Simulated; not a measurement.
**Tuning the hybrid under G0W0: LiPS3 (C2/m)**

How do the start's gap and the G0W0 gap of LiPS3 (C2/m) follow the exact-exchange fraction?

Program: an electronic-structure code. Level of theory: G0W0 on a series of starts, plane waves, PAW. Results are calculated unless marked as measured.

This is a report of a sequence of runs, with most program output left out.

### Step 1. Starting point

The structure is monoclinic, space group C2/m (No. 12). Conventional cell: a = 11.116 Å, b = 7.007 Å, c = 6.525 Å, α = 90.00°, β = 125.57°, γ = 90.00°. Nearest to Li lie 4 S at 2.54 to 2.58 Å. P has 4 S at 1.99 to 2.15 Å nearest. Nearest to S lie 2 P at 2.15 Å. S has 1 P at 2.01 Å and 2 Li at 2.58 Å nearest. Nearest to S lie 1 P at 1.99 Å and 2 Li at 2.54 Å. Farther neighbours and most contacts between anions are not listed.

Geometry: measured cell, ions relaxed with PBE. The runs that relaxed it are not among those shown.

### Step 2. Start PBE

G0W0 replaces the xc potential by the self-energy, built once from these orbitals. Only a window of levels is corrected, while the sums run over the empty bands that the input names. This step takes PAW set soft_1 files.

This step: G0W0 on PBE, plane waves, PAW; PAW set soft_1.

The input, input.yaml:

```yaml
crystal:
  lattice:
    - [5.5578, -3.5035, 0.0]
    - [5.5578, 3.5035, 0.0]
    - [-3.7957895619, 0.0, 5.3074392707]
  atoms:
    - { symbol: Li, position: [0.7591184309, 0.2408815691, 0.0] }
    - { symbol: Li, position: [0.2408815691, 0.7591184309, 0.0] }
    - { symbol: P, position: [0.1535229576, 0.1535229576, 0.5780140654] }
    - { symbol: P, position: [0.8464770424, 0.8464770424, 0.4219859346] }
    - { symbol: S, position: [0.2240344925, 0.7759655075, 0.5] }
    - { symbol: S, position: [0.7759655075, 0.2240344925, 0.5] }
    - { symbol: S, position: [0.197106774, 0.197106774, 0.3187113102] }
    - { symbol: S, position: [0.802893226, 0.802893226, 0.6812886898] }
    - { symbol: S, position: [0.3227742362, 0.3227742362, 0.940813349] }
    - { symbol: S, position: [0.6772257638, 0.6772257638, 0.059186651] }
kpoints:
  mp_grid: { grid: [2, 2, 2] }
hamiltonian:
  xc: pbe
  pseudopotentials: { kind: paw, paw: { folder: soft_1 } }
scf:
  occupations: { method: fixed }
gw:
  n_empty_bands: 862
  ecut_chi: 150.0
  qp_bands: [v3, c3]
  qp_kpoints: band_edges
  screening: { model: contour_deformation }
```

Run with:

```
$ dft run input.yaml --threads 2 --pin off --max-ram 92160MiB --backend cuda --events-out ev --progress --plain --runs-dir out --devices 1 --max-vram 13GiB
```

Elapsed: 25 s, on 1 × NVIDIA H100 80GB HBM3 (shared by 6 runs) with 2 threads of AMD EPYC 7R13 (Zen 3), shared host; peak memory 2.1 GiB.

This step gave:

| Property | Result |
| --- | --- |
| bands summed | 888 |
| RPA ε∞ on this mesh (eigenvalues) | 4.588, 4.884, 6.317 |
| plane waves in the screening matrix | 873 |
| q-points in the mesh | 8 |
| G0W0 gap on the mesh | 3.150 eV |
| k of the valence top | 0, 0, 0 |
| k of the conduction bottom | 0, 0, -0.5 |
| starting gap on the mesh | 1.723 eV |
| Z at the valence top | 0.7426 |
| Z at the conduction bottom | 0.7555 |
| least direct G0W0 gap on the computed points | 3.512 eV |

The gap on the mesh goes from 1.72 eV to 3.15 eV, a correction of +1.43 eV. Between the two edge states, bare exchange in place of the xc potential would open the gap by 7.70 eV, and correlation takes back 6.27 eV.

### Step 3. Start PBE with 5 % screened exact exchange

The share of exact exchange in the start is moved, to follow start and result together. These starts are built on PBE, whatever the semilocal base run was.

This step: G0W0 on PBE with a share 0.05 of screened exact exchange (omega 0.2078 1/A), plane waves, PAW; PAW set soft_1.

input.yaml: that of step 2 with these lines changed.

```diff
@@ -19,3 +19,6 @@
 hamiltonian:
-  xc: pbe
+  xc:
+    exchange: pbe
+    correlation: pbe
+    exx: { coeff: 0.05, omega: 0.2078 }
   pseudopotentials: { kind: paw, paw: { folder: soft_1 } }
```

Run time: 68 s. Hardware: 1 × NVIDIA H100 80GB HBM3 (shared by 6 runs) with 2 threads; peak memory 2.2 GiB.

Numbers from this step:

- bands summed: 888
- RPA ε∞ on this mesh (eigenvalues): 4.351, 4.665, 5.913
- plane waves in the screening matrix: 873
- q-points in the mesh: 8
- G0W0 gap on the mesh: 3.269 eV
- k of the valence top: 0, 0, 0
- k of the conduction bottom: 0, 0, -0.5
- starting gap on the mesh: 1.928 eV
- Z at the valence top: 0.7510
- Z at the conduction bottom: 0.7640
- least direct G0W0 gap on the computed points: 3.637 eV

Against the run with 2×2×2 mesh, 862 empty bands, screening to 150 eV, PAW set soft_1 files on PBE, the gap moves by +0.12 eV, while the start moved by +0.21 eV.

### Step 4. Start PBE with 15 % screened exact exchange

This step: G0W0 on PBE with a share 0.15 of screened exact exchange (omega 0.2078 1/A), plane waves, PAW; PAW set soft_1.

input.yaml: that of step 3 with these lines changed.

```diff
@@ -22,3 +22,3 @@
     correlation: pbe
-    exx: { coeff: 0.05, omega: 0.2078 }
+    exx: { coeff: 0.15, omega: 0.2078 }
   pseudopotentials: { kind: paw, paw: { folder: soft_1 } }
```

It took 75 s on 1 × NVIDIA H100 80GB HBM3 (shared by 6 runs) with 2 threads; peak memory 2.1 GiB; 93 s of CPU time.

This step gave:

```yaml
bands_summed: 888
rpa_eps_infinity_on_this_mesh_eigenvalues: 3.970, 4.294, 5.264
plane_waves_in_the_screening_matrix: 873
g0w0_gap_on_the_mesh: 3.493 eV
k_of_the_valence_top: 0, 0, 0
k_of_the_conduction_bottom: 0, 0, -0.5
starting_gap_on_the_mesh: 2.351 eV
least_direct_g0w0_gap_on_the_computed_points: 3.871 eV
```

Against the run with 2×2×2 mesh, 862 empty bands, screening to 150 eV, PAW set soft_1 files on PBE with 5 % screened exact exchange, the gap moves by +0.22 eV, while the start moved by +0.42 eV.

### Step 5. Start PBE with 35 % screened exact exchange

This step: G0W0 on PBE with a share 0.35 of screened exact exchange (omega 0.2078 1/A), plane waves, PAW; PAW set soft_1.

input.yaml: that of step 4 with these lines changed.

```diff
@@ -22,3 +22,3 @@
     correlation: pbe
-    exx: { coeff: 0.15, omega: 0.2078 }
+    exx: { coeff: 0.35, omega: 0.2078 }
   pseudopotentials: { kind: paw, paw: { folder: soft_1 } }
```

The job ended after 83 s (1 × NVIDIA H100 80GB HBM3 (shared by 6 runs) with 2 threads; peak memory 2.2 GiB).

This step gave:

```
bands summed                                 : 888
RPA ε∞ on this mesh (eigenvalues)            : 3.437, 3.742, 4.369
plane waves in the screening matrix          : 873
G0W0 gap on the mesh                         : 3.902 eV
k of the valence top                         : 0, 0, 0
k of the conduction bottom                   : 0, 0, -0.5
starting gap on the mesh                     : 3.245 eV
least direct G0W0 gap on the computed points : 4.286 eV
```

Against the run with 2×2×2 mesh, 862 empty bands, screening to 150 eV, PAW set soft_1 files on PBE with 15 % screened exact exchange, the gap moves by +0.41 eV, while the start moved by +0.89 eV.

### Step 6. Start PBE with 60 % screened exact exchange

This step: G0W0 on PBE with a share 0.6 of screened exact exchange (omega 0.2078 1/A), plane waves, PAW; PAW set soft_1.

input.yaml: that of step 5 with these lines changed.

```diff
@@ -22,3 +22,3 @@
     correlation: pbe
-    exx: { coeff: 0.35, omega: 0.2078 }
+    exx: { coeff: 0.6, omega: 0.2078 }
   pseudopotentials: { kind: paw, paw: { folder: soft_1 } }
```

Elapsed: 87 s, on 1 × NVIDIA H100 80GB HBM3 (shared by 6 runs) with 2 threads; peak memory 2.2 GiB.

This step gave:

```
bands summed                                 : 888
RPA ε∞ on this mesh (eigenvalues)            : 3.007, 3.265, 3.665
plane waves in the screening matrix          : 873
G0W0 gap on the mesh                         : 4.355 eV
k of the valence top                         : 0, 0, 0
k of the conduction bottom                   : 0, 0, -0.5
starting gap on the mesh                     : 4.431 eV
least direct G0W0 gap on the computed points : 4.735 eV
```

Against the run with 2×2×2 mesh, 862 empty bands, screening to 150 eV, PAW set soft_1 files on PBE with 35 % screened exact exchange, the gap moves by +0.45 eV, while the start moved by +1.19 eV.

### Step 7. Start PBE with 75 % screened exact exchange

This step: G0W0 on PBE with a share 0.75 of screened exact exchange (omega 0.2078 1/A), plane waves, PAW; PAW set soft_1.

input.yaml: that of step 6 with these lines changed.

```diff
@@ -22,3 +22,3 @@
     correlation: pbe
-    exx: { coeff: 0.6, omega: 0.2078 }
+    exx: { coeff: 0.75, omega: 0.2078 }
   pseudopotentials: { kind: paw, paw: { folder: soft_1 } }
```

It took 94 s on 1 × NVIDIA H100 80GB HBM3 (shared by 6 runs) with 2 threads; peak memory 2.2 GiB.

Numbers from this step:

* bands summed: 888
* RPA ε∞ on this mesh (eigenvalues): 2.819, 3.049, 3.365
* plane waves in the screening matrix: 873
* G0W0 gap on the mesh: 4.603 eV
* k of the valence top: 0, 0, 0
* k of the conduction bottom: 0, 0, -0.5
* starting gap on the mesh: 5.172 eV
* least direct G0W0 gap on the computed points: 4.979 eV

Against the run with 2×2×2 mesh, 862 empty bands, screening to 150 eV, PAW set soft_1 files on PBE with 60 % screened exact exchange, the gap moves by +0.25 eV, while the start moved by +0.74 eV.

### Step 8. The series

All with 2×2×2 mesh, 862 empty bands, screening to 150 eV, PAW set soft_1 files. The hybrids mix exact exchange into PBE, at short range alone; the row at zero is PBE. Times are wall times on 1 × NVIDIA H100 80GB HBM3 (shared by 6 runs) with 2 threads of AMD EPYC 7R13 (Zen 3), shared host, good to a factor of about two.

```
exact-exchange fraction  starting gap (eV)  G0W0 gap (eV)  shift (eV)  mean RPA ε∞  time
                      0               1.72           3.15       +1.43         5.26  25 s
                   0.05               1.93           3.27       +1.34         4.98  68 s
                   0.15               2.35           3.49       +1.14         4.51  75 s
                   0.35               3.24           3.90       +0.66         3.85  83 s
                    0.6               4.43           4.35       −0.08         3.31  87 s
                   0.75               5.17           4.60       −0.57         3.08  94 s
```

How the two edges are built up, in eV (the quasiparticle level is the starting level plus Σx plus Σc less Vxc):

```
                                  run               edge  start      Σx     Σc     Vxc     Z    QP
                                  PBE        valence top   3.83  -18.47   2.12  -15.44  0.74  2.92
                                  PBE  conduction bottom   5.55   -9.51  -4.16  -14.18  0.76  6.07
PBE with 75 % screened exact exchange        valence top   1.65  -18.52   1.48  -17.46  0.83  2.06
PBE with 75 % screened exact exchange  conduction bottom   6.82   -8.52  -3.59  -11.96  0.84  6.67
```

For a hybrid start, Vxc holds its share of exact exchange.

### Step 9. Outcome

* PBE: start 1.72 eV, G0W0 3.15 eV
* PBE with 5 % screened exact exchange: start 1.93 eV, G0W0 3.27 eV
* PBE with 15 % screened exact exchange: start 2.35 eV, G0W0 3.49 eV
* PBE with 35 % screened exact exchange: start 3.24 eV, G0W0 3.90 eV
* PBE with 60 % screened exact exchange: start 4.43 eV, G0W0 4.35 eV
* PBE with 75 % screened exact exchange: start 5.17 eV, G0W0 4.60 eV
* known limits: not at the basis limit; coarse k mesh

In words: From 0 to 0.75 the starting gap changes by +3.45 eV and the G0W0 gap by +1.45 eV, while the mean ε∞ goes from 5.26 to 3.08. The correction changes sign near 0.57, where start and G0W0 agree at about 4.31 eV. Bands and cutoff are finite, so the gap is not at the basis limit. The miss can reach some tenths of an eV and take either sign; the mesh is an error of its own. The 2×2×2 mesh is coarse for this cell (its supercell is 13 Å along the shortest edge). The RPA ε∞ on it, from the PBE start, is 4.59, 4.88 and 6.32; such meshes misread the long-range screening, most where the gap is narrow.

[Paths, hosts, dates, memory and timing lines, banners, echoed tables and standing remarks are left out of the program output.]

[Logs are printed without paths, hosts, clocks, repeated set-up lines and the standing remarks that a program may print on its own settings, such as how far it seeks lower states.]

[Runs of the session that timed out or met a known fault of the program may be left out.]

[Cells called generated may have been cut or substituted from an entry of the Crystallography Open Database or the Materials Project.]

[Hosts, paths, dates, database ids (printed as entryN), source tags and the programs' standing remarks are cut or masked in the printed files.]
